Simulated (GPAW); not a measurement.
# Bands by layer and vacuum level of monolayer GaS, strain +2 %, part 2 of 2

Aim: the bands that angle-resolved photoemission would see on monolayer GaS, strain +2 %, and the vacuum level.

GPAW 26.7.0; DFT, PBEsol, PAW datasets of GPAW, plane waves, scalar-relativistic.

So far, gap on the k-mesh (eV): step 2 (relaxing the atoms) 2.14.

## 3. Layer-resolved bands, DOS and potential

The main run: bands along the zone's path, the DOS and the planar potential.

run.py reads:

```python
import json
import numpy as np
from ase import Atoms
from ase.parallel import paropen
from gpaw import GPAW, PW, FermiDirac, Mixer, MixerDif, setup_paths

setup_paths.insert(0, '.')
atoms = Atoms(['S', 'Ga', 'Ga', 'S'],
              cell=[[3.6567, 0.0, 0.0], [-1.82835, 3.166795, 0.0], [0.0, 0.0, 19.65]],
              scaled_positions=[[0.666667, 0.333334, 0.6165], [0.333333, 0.666666, 0.562285], [0.333333, 0.666666, 0.437715], [0.666667, 0.333334, 0.3835]],
              pbc=(True, True, True))
params = dict(mode=PW(420),
              xc='PBEsol',
              kpts={'size': (12, 12, 1), 'gamma': True},
              occupations=FermiDirac(0.02),
              nbands=-8,
              maxiter=200,
              txt='gs.txt',
              mixer=Mixer(0.05, 8, 80))
atoms.calc = calc = GPAW(**params)
atoms.get_potential_energy()
ef = calc.get_fermi_level()
nk, ns = len(calc.get_ibz_k_points()), calc.get_number_of_spins()
out = dict(free=atoms.get_potential_energy(force_consistent=True), ef=ef, nel=calc.get_number_of_electrons(), cell=atoms.cell[:], frac=atoms.get_scaled_positions(wrap=False),
           eig=[[calc.get_eigenvalues(k, s) for k in range(nk)] for s in range(ns)], forces=atoms.get_forces(apply_constraint=False))
out['v'] = calc.get_electrostatic_potential().mean(axis=(0, 1))
out['site_potential'] = calc.get_atomic_electrostatic_potentials()
dos = calc.dos(shift_fermi_level=False)
e = ef + np.arange(-30, 12, 0.05)
out['e'], out['dos'] = e - ef, dos.raw_dos(e, width=0.12)
kpts = [[0.333333, 0.333333, 0.0], [0.316667, 0.316667, 0.0], [0.3, 0.3, 0.0], [0.283333, 0.283333, 0.0], ..., [0.35, 0.3, 0.0]]  # list cut here
bands = calc.fixed_density(kpts=kpts, symmetry='off', txt='bands.txt', convergence={'bands': -2})
out['band_e'] = [[bands.get_eigenvalues(k, s) for k in range(len(kpts))] for s in range(ns)]
bands.write('bands.gpw', mode='all')
with paropen('out.json', 'w') as f:
    json.dump(out, f, default=lambda a: a.tolist())
```

The run is started by

```bash
$ gpaw-setup -f PBEsol S > setup.log
$ gpaw-setup -f PBEsol Ga > setup.log
$ OMP_NUM_THREADS=1 mpirun -n 2 gpaw python run.py > run.log
```

Numbers of over 12 decimals in the logs are rounded to 6 here.

The program printed:

```text
__  _  _
 | _ |_)|_||  |
 |__||  | ||/\| - 26.7.0

units:  Angstrom and eV
cores:  2
OpenMP: True

Versions:

Paths:
        _gpaw.cpython-312-x86_64-linux-gnu.so

Git-hashes:

OMP_NUM_THREADS: 1

Environment variables:
  GPAW_CPUPY:          False
  GPAW_DEBUG:          False
  GPAW_MPI_BACKEND:    cgpaw
  GPAW_MPI_OPTIONS:    None
  GPAW_NO_C_EXTENSION: False
  GPAW_NO_GPU_MPI:     False
  GPAW_TRACE:          False
  GPAW_USE_GPUS:       False

Input parameters:
  mode=PW(ecut=420.0),
  kpts=MonkhorstPack(size=(12, 12, 1), gamma=True),
  maxiter=200,
  mixer=Pulay(name='pulay', nmaxold=8, beta=0.05, weight=80, sigma=0.015, g_ss=None),
  nbands=-8,
  occupations=Occupations(name='fermi-dirac', width=0.02, fixmagmom=False),
  xc=XC(name='PBEsol')

Diagonalizing LCAO Hamiltonian
Converting LCAO to pw mode

           S
        Ga

        Ga

           S

Atoms  # Å, Bohr magnetons
|   | symbol |         x |        y |         z |    initial magnetic moments |
|---|--------|-----------|----------|-----------|-----------------------------|
| 0 |      S |  1.828350 | 1.055600 | 12.114225 | ( 0.0000,  0.0000,  0.0000) |
| 1 |     Ga | -0.000000 | 2.111195 | 11.048900 | ( 0.0000,  0.0000,  0.0000) |
| 2 |     Ga | -0.000000 | 2.111195 |  8.601100 | ( 0.0000,  0.0000,  0.0000) |
| 3 |      S |  1.828350 | 1.055600 |  7.535775 | ( 0.0000,  0.0000,  0.0000) |

Unit cell  # Å
| periodic |         x |        y |         z |   lengths |     angles |
|----------|-----------|----------|-----------|-----------|------------|
|      yes |  3.656700 | 0.000000 |  0.000000 |  3.656700 |  90.000000 |
|      yes | -1.828350 | 3.166795 |  0.000000 |  3.656700 |  90.000000 |
|      yes |  0.000000 | 0.000000 | 19.650000 | 19.650000 | 120.000001 |

Number of symmetries: 4
Symmetry operations  # r_c * U_cc + t_c -> r_c
|   | kind |            matrix            |
|---|------|------------------------------|
| 0 |  E   |  1, 0, 0,  0, 1, 0,  0, 0, 1 |
| 1 |  σ   |  1, 0, 0,  0, 1, 0,  0, 0,-1 |
| 2 |  σ   | -1, 0, 0,  1, 1, 0,  0, 0, 1 |
| 3 |  C2  | -1, 0, 0,  1, 1, 0,  0, 0,-1 |

BZ-sampling:
  Number of BZ points: 144
  Number of IBZ points: 43

  Monkhorst-Pack size: [12, 12, 1]
  Monkhorst-Pack shift: [0.041667, 0.041667, 0.0]

K-points  # in reciprocal-cell coordinates
|     |                                coordinates |     weight |
|-----|--------------------------------------------|------------|
|   0 | ( -0.00000000,  -0.00000000,   0.00000000) | 0.00694444 |
|   1 | ( -0.00000000,   0.08333333,   0.00000000) | 0.01388889 |
|   2 | ( -0.00000000,   0.16666667,   0.00000000) | 0.01388889 |
|   3 | ( -0.00000000,   0.25000000,   0.00000000) | 0.01388889 |
|   4 | ( -0.00000000,   0.33333333,   0.00000000) | 0.01388889 |
|   5 | ( -0.00000000,   0.41666667,   0.00000000) | 0.01388889 |
|   6 | ( -0.00000000,   0.50000000,   0.00000000) | 0.00694444 |
|   7 | (  0.08333333,  -0.00000000,   0.00000000) | 0.02777778 |
|   8 | (  0.08333333,   0.08333333,   0.00000000) | 0.02777778 |
|   9 | (  0.08333333,   0.16666667,   0.00000000) | 0.02777778 |
| ... |                                            |            |
|  42 | (  0.50000000,   0.50000000,   0.00000000) | 0.01388889 |

Plane wave coefficients: 4500
Cutoff: 420.0 eV

Spin-components: 1 (collinear spins)
Bands:           17
Projectors:      20
Spin-degeneracy: 2
Datatype:        complex128

  Storage: CPU
  Wave functions: 51_567_664 bytes (25_783_832 per core)
  Projectors: 69_768_016 bytes (34_884_008 per core)

Parallelization:
  kpt:    2
  domain: 1
  band:   1

Density:
  Valence electrons: 18.0
  Components: 1
  Grid points: [18 18 96]
  Charge: 0.0  # |e|

Potential:
  Grid points: [18 18 96]

species:
  S:
    name:    Sulfur
    Z:       16.0
    valence: 6
    core:    10
    charge:  0.0  # [|e|]
    compensation charges:
      type: gauss
      rc: 0.24  # [Å]
      lmax: 2
    cutoffs:
      filter: 1.77  # [Å]
      core: 1.66  # [Å]
    projectors
    | kind |    occ | energy [eV] | rcut [Å] |
    |------|--------|-------------|----------|
    |   3s |  2.000 |     -17.192 |    0.974 |
    |   3p |  4.000 |      -6.978 |    0.979 |
    |    s |        |      10.020 |    0.974 |
    |    p |        |      20.234 |    0.979 |
    |    d |        |       0.000 |    0.900 |

    Using partial waves for S as LCAO basis

  Ga:
    name:    Gallium
    Z:       31.0
    valence: 3
    core:    28
    charge:  0.0  # [|e|]
    compensation charges:
      type: gauss
      rc: 0.37  # [Å]
      lmax: 2
    cutoffs:
      filter: 2.06  # [Å]
      core: 4.17  # [Å]
    projectors
    | kind |    occ | energy [eV] | rcut [Å] |
    |------|--------|-------------|----------|
    |   4s |  2.000 |      -8.959 |    1.164 |
    |   4p |  1.000 |      -2.572 |    1.164 |
    |    s |        |      18.252 |    1.164 |
    |    p |        |      24.640 |    1.164 |
    |    d |        |       0.000 |    1.164 |

    Using partial waves for Ga as LCAO basis

Reference energy: -127369.269447  # eV

eigensolver:
  PPCG
  Converge bands: occupied
  niter=2

density mixing:
  Pulay-Mixer
  Linear mixing parameters: 0.05
  Old densities: 8
  Fourier metric: weight=80, sigma=0.015

occupation numbers:
  Fermi-Dirac:
    width: 0.0200  # eV

poisson solver:
  ecut: 3360.0  # eV

xc functional:
  name: PBEsol with 2 nearest neighbor stencil

Initialization done in: 3.637 s

convergence criteria:
- Maximum [total energy] change in last 3 cyles: 0.0005 eV / valence electron
- Maximum integral of absolute [dens]ity change: 0.0001 electrons / valence electron
- Maximum integral of absolute [eigenst]ate change: 4e-08 eV^2 / valence electron
maximum number of iterations: 200

SCF iterations
|iter     |     time |      energy | eigst |  dens |
|---------|----------|-------------|-------|-------|
|iter:   1|          |  -18.270360 | -0.25 |       |
|iter:   2|          |  -18.214716 | -1.72 | -0.93 |
|iter:   3|          |  -17.981066 | -2.08 | -0.97 |
|iter:   4|          |  -17.956025 | -2.83 | -1.20 |
|iter:   5|          |  -17.931756 | -2.42 | -1.31 |
|iter:   6|          |  -17.941133 | -2.83 | -1.65 |
|iter:   7|          |  -17.925862 | -3.01 | -1.81 |
|iter:   8|          |  -17.925874 | -4.68 | -2.58 |
|iter:   9|          |  -17.925768c| -4.70 | -2.65 |
|iter:  10|          |  -17.925772c| -5.83 | -3.35 |
|iter:  11|          |  -17.925763c| -6.02 | -3.28 |
|iter:  12|          |  -17.925762c| -7.31 | -3.91 |
|iter:  13|          |  -17.925762c| -7.75c| -4.13c|

Converged in 13 steps
SCF loop duration: 30.340 s (2.334 s/step)
Energy contributions relative to reference atoms: (reference = -127369.269447)

Energy contributions:
  Kinetic:          31.845424
  Coulomb:         -29.418950
  Zero:              0.126076
  External:          0.000000
  Xc:              -20.478312
  Entropy:           0.000000
  Spinorbit:         0.000000
  ----------------------------
  Free energy:     -17.925762
  Extrapolated:    -17.925762

dipole moment: (-0.884710, 0.510726, -0.000285)  # |e|*Ang

Fermi level: -1.473
Eigenvalues  # (at kpt = [-0.000, -0.000, 0.000])
| band index |      eig [eV] | occ [0-2] |
|------------|---------------|-----------|
|          0 |       -15.727 |     2.000 |
|          1 |       -15.531 |     2.000 |
|          2 |        -8.372 |     2.000 |
|          3 |        -5.644 |     2.000 |
|          4 |        -3.478 |     2.000 |
|          5 |        -3.478 |     2.000 |
|          6 |        -3.374 |     2.000 |
|          7 |        -3.374 |     2.000 |
|          8 |        -2.513 |     2.000 |
|          9 |        -0.264 |     0.000 |
|         10 |         0.779 |     0.000 |
|         11 |         2.621 |     0.000 |
|         12 |         2.621 |     0.000 |
|         13 |         3.401 |     0.000 |
|         14 |         3.486 |     0.000 |
|         15 |         3.858 |     0.000 |
|         16 |         3.858 |     0.000 |

Gap: 2.133 eV
Transition (v -> c):
  (s=0, k=8, n=8, [0.08, 0.08, 0.00]) -> (s=0, k=0, n=9, [-0.00, -0.00, 0.00])
Direct/indirect transitions are different
Direct gap: 2.249 eV
Transition at: (s=0, k=0, n=8, [-0.00, -0.00, 0.00])

Forces  # eV/Ang
|        x |        y |        z |
|----------|----------|----------|
| -0.00000 | -0.00003 |  0.00023 |  # S    0
|  0.00000 |  0.00003 | -0.00789 |  # Ga   1
|  0.00000 |  0.00003 |  0.00789 |  # Ga   2
| -0.00000 | -0.00003 | -0.00023 |  # S    3

Force computation time: 0.225  # s
```

Wall time 75 s (2 MPI ranks of Intel Xeon at 2.80GHz (Skylake/Cascade Lake), shared host).

Numbers from this step:

| Quantity | Value |
| --- | --- |
| free energy | -17.93 eV |
| Fermi energy | -1.473 eV |
| gap on the k-mesh | 2.133 eV |
| ionisation potential, upper face | 6.197 eV |
| upper vacuum level less the lowest empty level (Kohn–Sham affinity) | 4.063 eV |
| ionisation potential, lower face | 6.197 eV |

A(k,E), total over k along the path and E. Zero: valence-band maximum.

Ten even steps from '0' (0.06 eV⁻¹) to '9' (4.78 eV⁻¹), each cell a mean:
```
111001111234443344554211145211
112222222232123210012444432111
111111113310001100000000000011
122234443122122232100000002221
122210000211111223432211233221
110000000012221000023344310011
000000000000100000000000000000
000000000000000000000000000000
000000000000000000000000000000
000000112222122221100000000000
000022111112221111221000000000
112210000248985310001221111111
543210024564236455321123333445
221123664420001433467766521122
112234323100000132111122353211
002453221222222212212222233200
334200012000000012111000001333
220000210000000001200000000022
000012000000000000020000000000
112220000000000000002100000111
111112222222222222221122222221
222210000000000000001221122222
```
Columns: k along the path (Å⁻¹) from 0 to 2.71; rows upwards: E (eV) from -6.78 to 5.39.

A(k,E), top over k along the path and E. Zero: valence-band maximum.

Ten even steps from '0' (0.02 eV⁻¹) to '9' (2.26 eV⁻¹), each cell a mean:
```
000000111122322223332100133100
001111122111111210001333321000
100011112210000100000000000001
111122332122112222100000001111
001100000211111212322110122100
000000000012121000012233210000
000000000000100000000000000000
000000000000000000000000000000
000000000000000000000000000000
000000011111111111000000000000
000011100011211001111000000000
001100000248985310001111111000
332110024564236444321122223333
211123553420001433466666421112
012124223100000132111112343110
001453221222222212211111123200
333200011000000012110000001333
220000210000000001200000000012
000012000000000000020000000000
111210000000000000002100000011
111011111111111111110122222211
111110000000000000001111111111
```
Columns: k along the path (Å⁻¹) from 0 to 2.71; rows upwards: E (eV) from -6.78 to 5.39.

A(k,E), middle over k along the path and E. Zero: valence-band maximum.

Values in eV⁻¹, 12 rows by 16 columns, each cell a mean:
```
0.51 0.46 0.41 0.38 0.30 0.53 0.64 0.63 0.49 0.42 0.54 0.54 0.51 0.69 0.56 0.51
0.33 0.35 0.46 0.54 0.49 0.25 0.07 0.13 0.24 0.10 0.06 0.09 0.13 0.10 0.24 0.33
0.50 0.50 0.35 0.15 0.13 0.15 0.12 0.14 0.21 0.42 0.43 0.32 0.28 0.50 0.55 0.50
0.07 0.04 0.03 0.02 0.02 0.04 0.11 0.07 0.02 0.03 0.09 0.22 0.27 0.10 0.05 0.07
0.02 0.02 0.02 0.03 0.04 0.04 0.03 0.03 0.04 0.03 0.03 0.03 0.03 0.02 0.02 0.02
0.04 0.07 0.26 0.29 0.26 0.24 0.24 0.24 0.25 0.28 0.29 0.09 0.04 0.04 0.04 0.04
0.53 0.43 0.15 0.05 0.10 0.16 0.18 0.18 0.13 0.10 0.12 0.35 0.43 0.45 0.49 0.54
0.31 0.25 0.19 0.27 0.20 0.09 0.03 0.05 0.15 0.19 0.25 0.28 0.30 0.31 0.31 0.31
0.08 0.28 0.40 0.21 0.16 0.17 0.18 0.17 0.17 0.18 0.25 0.32 0.33 0.31 0.22 0.08
0.19 0.11 0.05 0.11 0.06 0.03 0.03 0.03 0.04 0.11 0.08 0.04 0.03 0.03 0.10 0.19
0.09 0.11 0.12 0.15 0.23 0.17 0.13 0.14 0.21 0.19 0.12 0.09 0.04 0.04 0.07 0.09
0.29 0.29 0.32 0.30 0.27 0.36 0.40 0.39 0.31 0.28 0.32 0.29 0.23 0.24 0.28 0.29
```
Columns: k along the path (Å⁻¹) from 0 to 2.71; rows upwards: E (eV) from -6.78 to 5.39.

Peaks of A(k,E) at the labelled points: for each region the eleven nearest the zero at most, each over 6 % of that point's highest, and the highest may be left out; weight and spread sum the levels within three half widths or 0.3 eV, so near peaks share levels. Peaks of the spectral function, the first 40 of 76 rows:

```tsv
point	weight on	E (eV)	A (1/eV)	weight near the peak	rms spread of levels (eV)
K	total	-6.68	2.192	1	0
K	total	-5.74	2.214	1	0
K	total	-4.22	2.458	2	0.192
K	total	-3.84	2.466	2	0.192
K	total	-2.26	2.33	1	0
K	total	-1.52	3.358	2	0.083
K	total	2.66	2.188	1	0
K	total	3.76	2.22	1	0
K	total	4.9	2.244	1	0
K	top	-6.68	0.724	0.327	0
K	top	-5.74	0.966	0.44	0
K	top	-4.22	1.032	0.873	0.192
K	top	-3.84	1.109	0.873	0.192
K	top	-2.26	0.868	0.374	0
K	top	-1.56	1.186	0.649	0.078
K	top	2.66	0.46	0.207	0
K	top	3.76	0.72	0.328	0
K	top	4.9	0.483	0.208	0
K	middle	-6.68	0.745	0.347	0
K	middle	-5.74	0.282	0.121	0
K	middle	-4.22	0.394	0.255	0.182
K	middle	-3.84	0.248	0.255	0.182
K	middle	-2.26	0.594	0.253	0
K	middle	-1.42	1.362	0.702	0.064
K	middle	2.66	1.268	0.587	0
K	middle	3.76	0.781	0.344	0
K	middle	4.9	1.277	0.584	0
Γ	total	-5.98	2.14	1	0
Γ	total	-3.26	2.169	1	0
Γ	total	-1.04	7.647	4	0.052
Γ	total	-0.12	2.374	1	0
Γ	total	2.12	2.206	1	0
Γ	total	3.18	2.217	1	0
Γ	total	5.02	4.406	2	0
Γ	top	-5.98	0.439	0.203	0
Γ	top	-3.26	0.859	0.395	0
Γ	top	-1.04	3.626	1.902	0.052
Γ	top	-0.12	0.892	0.365	0
Γ	top	2.12	0.94	0.427	0
Γ	top	3.18	0.966	0.438	0
```

From the valence-band maximum. The planar mean, electrostatic potential by z:

z (Å), planar mean, electrostatic potential (eV) and a bar from the least value:
```
      0.0        6.2 ##############################
      0.5        6.2 ##############################
      1.0        6.2 ##############################
      1.5        6.2 ##############################
      2.0        6.2 ##############################
      2.5        6.2 ##############################
      3.0        6.2 ##############################
      3.5        6.2 ##############################
      4.0        6.2 ##############################
      4.5        6.2 ##############################
      5.0        6.2 ##############################
      5.5        6.1 ##############################
      6.0        5.9 #############################
      6.5        4.5 ###########################
      7.0       -1.2 ###################
      7.5      -13.6 
      8.0       -8.4 ########
      8.5       -9.5 ######
      9.0       -4.4 ##############
      9.5        1.9 #######################
     10.0        2.6 #########################
     10.5       -1.9 ##################
     11.0       -9.1 #######
     11.5       -7.9 #########
     12.0      -13.5 
     12.5       -4.8 #############
     13.0        3.6 ##########################
     13.5        5.7 #############################
     14.0        6.1 ##############################
     14.5        6.2 ##############################
     15.0        6.2 ##############################
     15.5        6.2 ##############################
     16.0        6.2 ##############################
     16.5        6.2 ##############################
     17.0        6.2 ##############################
     17.5        6.2 ##############################
     18.0        6.2 ##############################
     18.5        6.2 ##############################
     19.0        6.2 ##############################
     19.5        6.2 ##############################
```

The DOS has structure finer than the step of the table below, so its rows give means over 0.5 eV, whole bins alone (the curve runs from -14.6 to 5.82 eV). Peaks (eV: height): -11.98: 5.01, -5.88: 4.38, -3.28: 4.41, -2.28: 5.06, -1.88: 4.68, 4.82: 6.01, 5.42: 6.06.

The DOS by E, zero at the valence-band maximum; means over each step:

```tsv
E (eV)	DOS (states/eV/cell)
-14.0	0
-13.5	0.159
-13.0	1.46
-12.5	2.18
-12.0	3.84
-11.5	0.364
-11.0	0
-10.5	0
-10.0	0
-9.5	0
-9.0	0
-8.5	0
-8.0	0
-7.5	0
-7.0	0.507
-6.5	1.68
-6.0	2.56
-5.5	1.30
-5.0	0.525
-4.5	0.477
-4.0	0.849
-3.5	2.83
-3.0	2.50
-2.5	3.42
-2.0	4.46
-1.5	2.82
-1.0	1.85
-0.5	1.03
0.0	1.20
0.5	0.00213
1.0	0
1.5	0
2.0	0.0905
2.5	1.56
3.0	2.97
3.5	2.93
4.0	0.481
4.5	1.40
5.0	3.76
5.5	5.03
```

Electrostatic potential energy averaged over the atom's compensation charge by atom:

```tsv
atom	electrostatic potential energy averaged over the atom's compensation charge (eV)
S1	-189
Ga2	-73
Ga3	-73
S4	-189
```

States with weight above 0.08 nearest the zero at K of the zone, within the window kept, -6.9 to 5.5 eV (levels that the program groups as degenerate share a row):

```tsv
E (eV)	weight, total	weight, top	weight, middle
-6.67	1.00	0.33	0.35
-5.74	1.00	0.44	0.12
-4.21	1.00	0.42	0.17
-3.83	1.00	0.46	0.09
-2.25	1.00	0.37	0.25
-1.58	1.00	0.44	0.13
-1.42	1.00	0.21	0.57
2.66	1.00	0.21	0.59
3.76	1.00	0.33	0.34
4.90	1.00	0.21	0.58
```

States with weight above 0.08 nearest the zero at Γ of the zone, within the window kept, -6.9 to 5.5 eV (levels that the program groups as degenerate share a row):

```tsv
E (eV)	weight, total	weight, top	weight, middle
-5.97	1.00	0.20	0.59
-3.25	1.00	0.40	0.21
-1.08	2.00	0.94	0.12
-0.98	2.00	0.96	0.08
-0.12	1.00	0.36	0.27
2.13	1.00	0.43	0.15
3.18	1.00	0.44	0.12
5.02	2.00	0.61	0.79
```

States with weight above 0.08 nearest the zero at M of the zone, within the window kept, -6.9 to 5.5 eV (levels that the program groups as degenerate share a row):

```tsv
E (eV)	weight, total	weight, top	weight, middle
-5.99	1.00	0.44	0.12
-3.08	1.00	0.30	0.40
-2.31	1.00	0.45	0.11
-2.10	1.00	0.47	0.06
-1.83	1.00	0.43	0.15
-1.25	1.00	0.27	0.47
2.29	1.00	0.31	0.38
2.55	1.00	0.40	0.21
4.53	1.00	0.35	0.30
4.73	1.00	0.35	0.30
```

The largest force component on a free atom is 0.008 eV/Å, so the atoms are at rest for these settings too.

## 4. Summary of results

- ionisation potential: 6.20 eV
- electron affinity (Kohn–Sham): 4.06 eV

**Reading.** The valence top of monolayer GaS, strain +2 % lies 6.20 eV below the vacuum and the lowest empty level 4.06 eV. The gap on the path is indirect, from a point between K and Γ to Γ. The strain counts from the parent's lattice, not from this functional's own. The affinity uses the Kohn–Sham gap, which is too small, so the true affinity is lower and the true ionisation potential usually higher.

[Logs are printed without paths, hosts, clocks, repeated set-up lines and the standing remarks that a program may print on its own settings, such as how far it seeks lower states.]

[Hosts, paths, dates, database ids (printed as entryN), source tags and the programs' standing remarks are cut or masked in the printed files.]

[Maps of the electrostatic potential energy from the unnamed code leave out the sawtooth potential of an applied field or a dipole correction, so their vacuum need not be flat; work functions include it.]
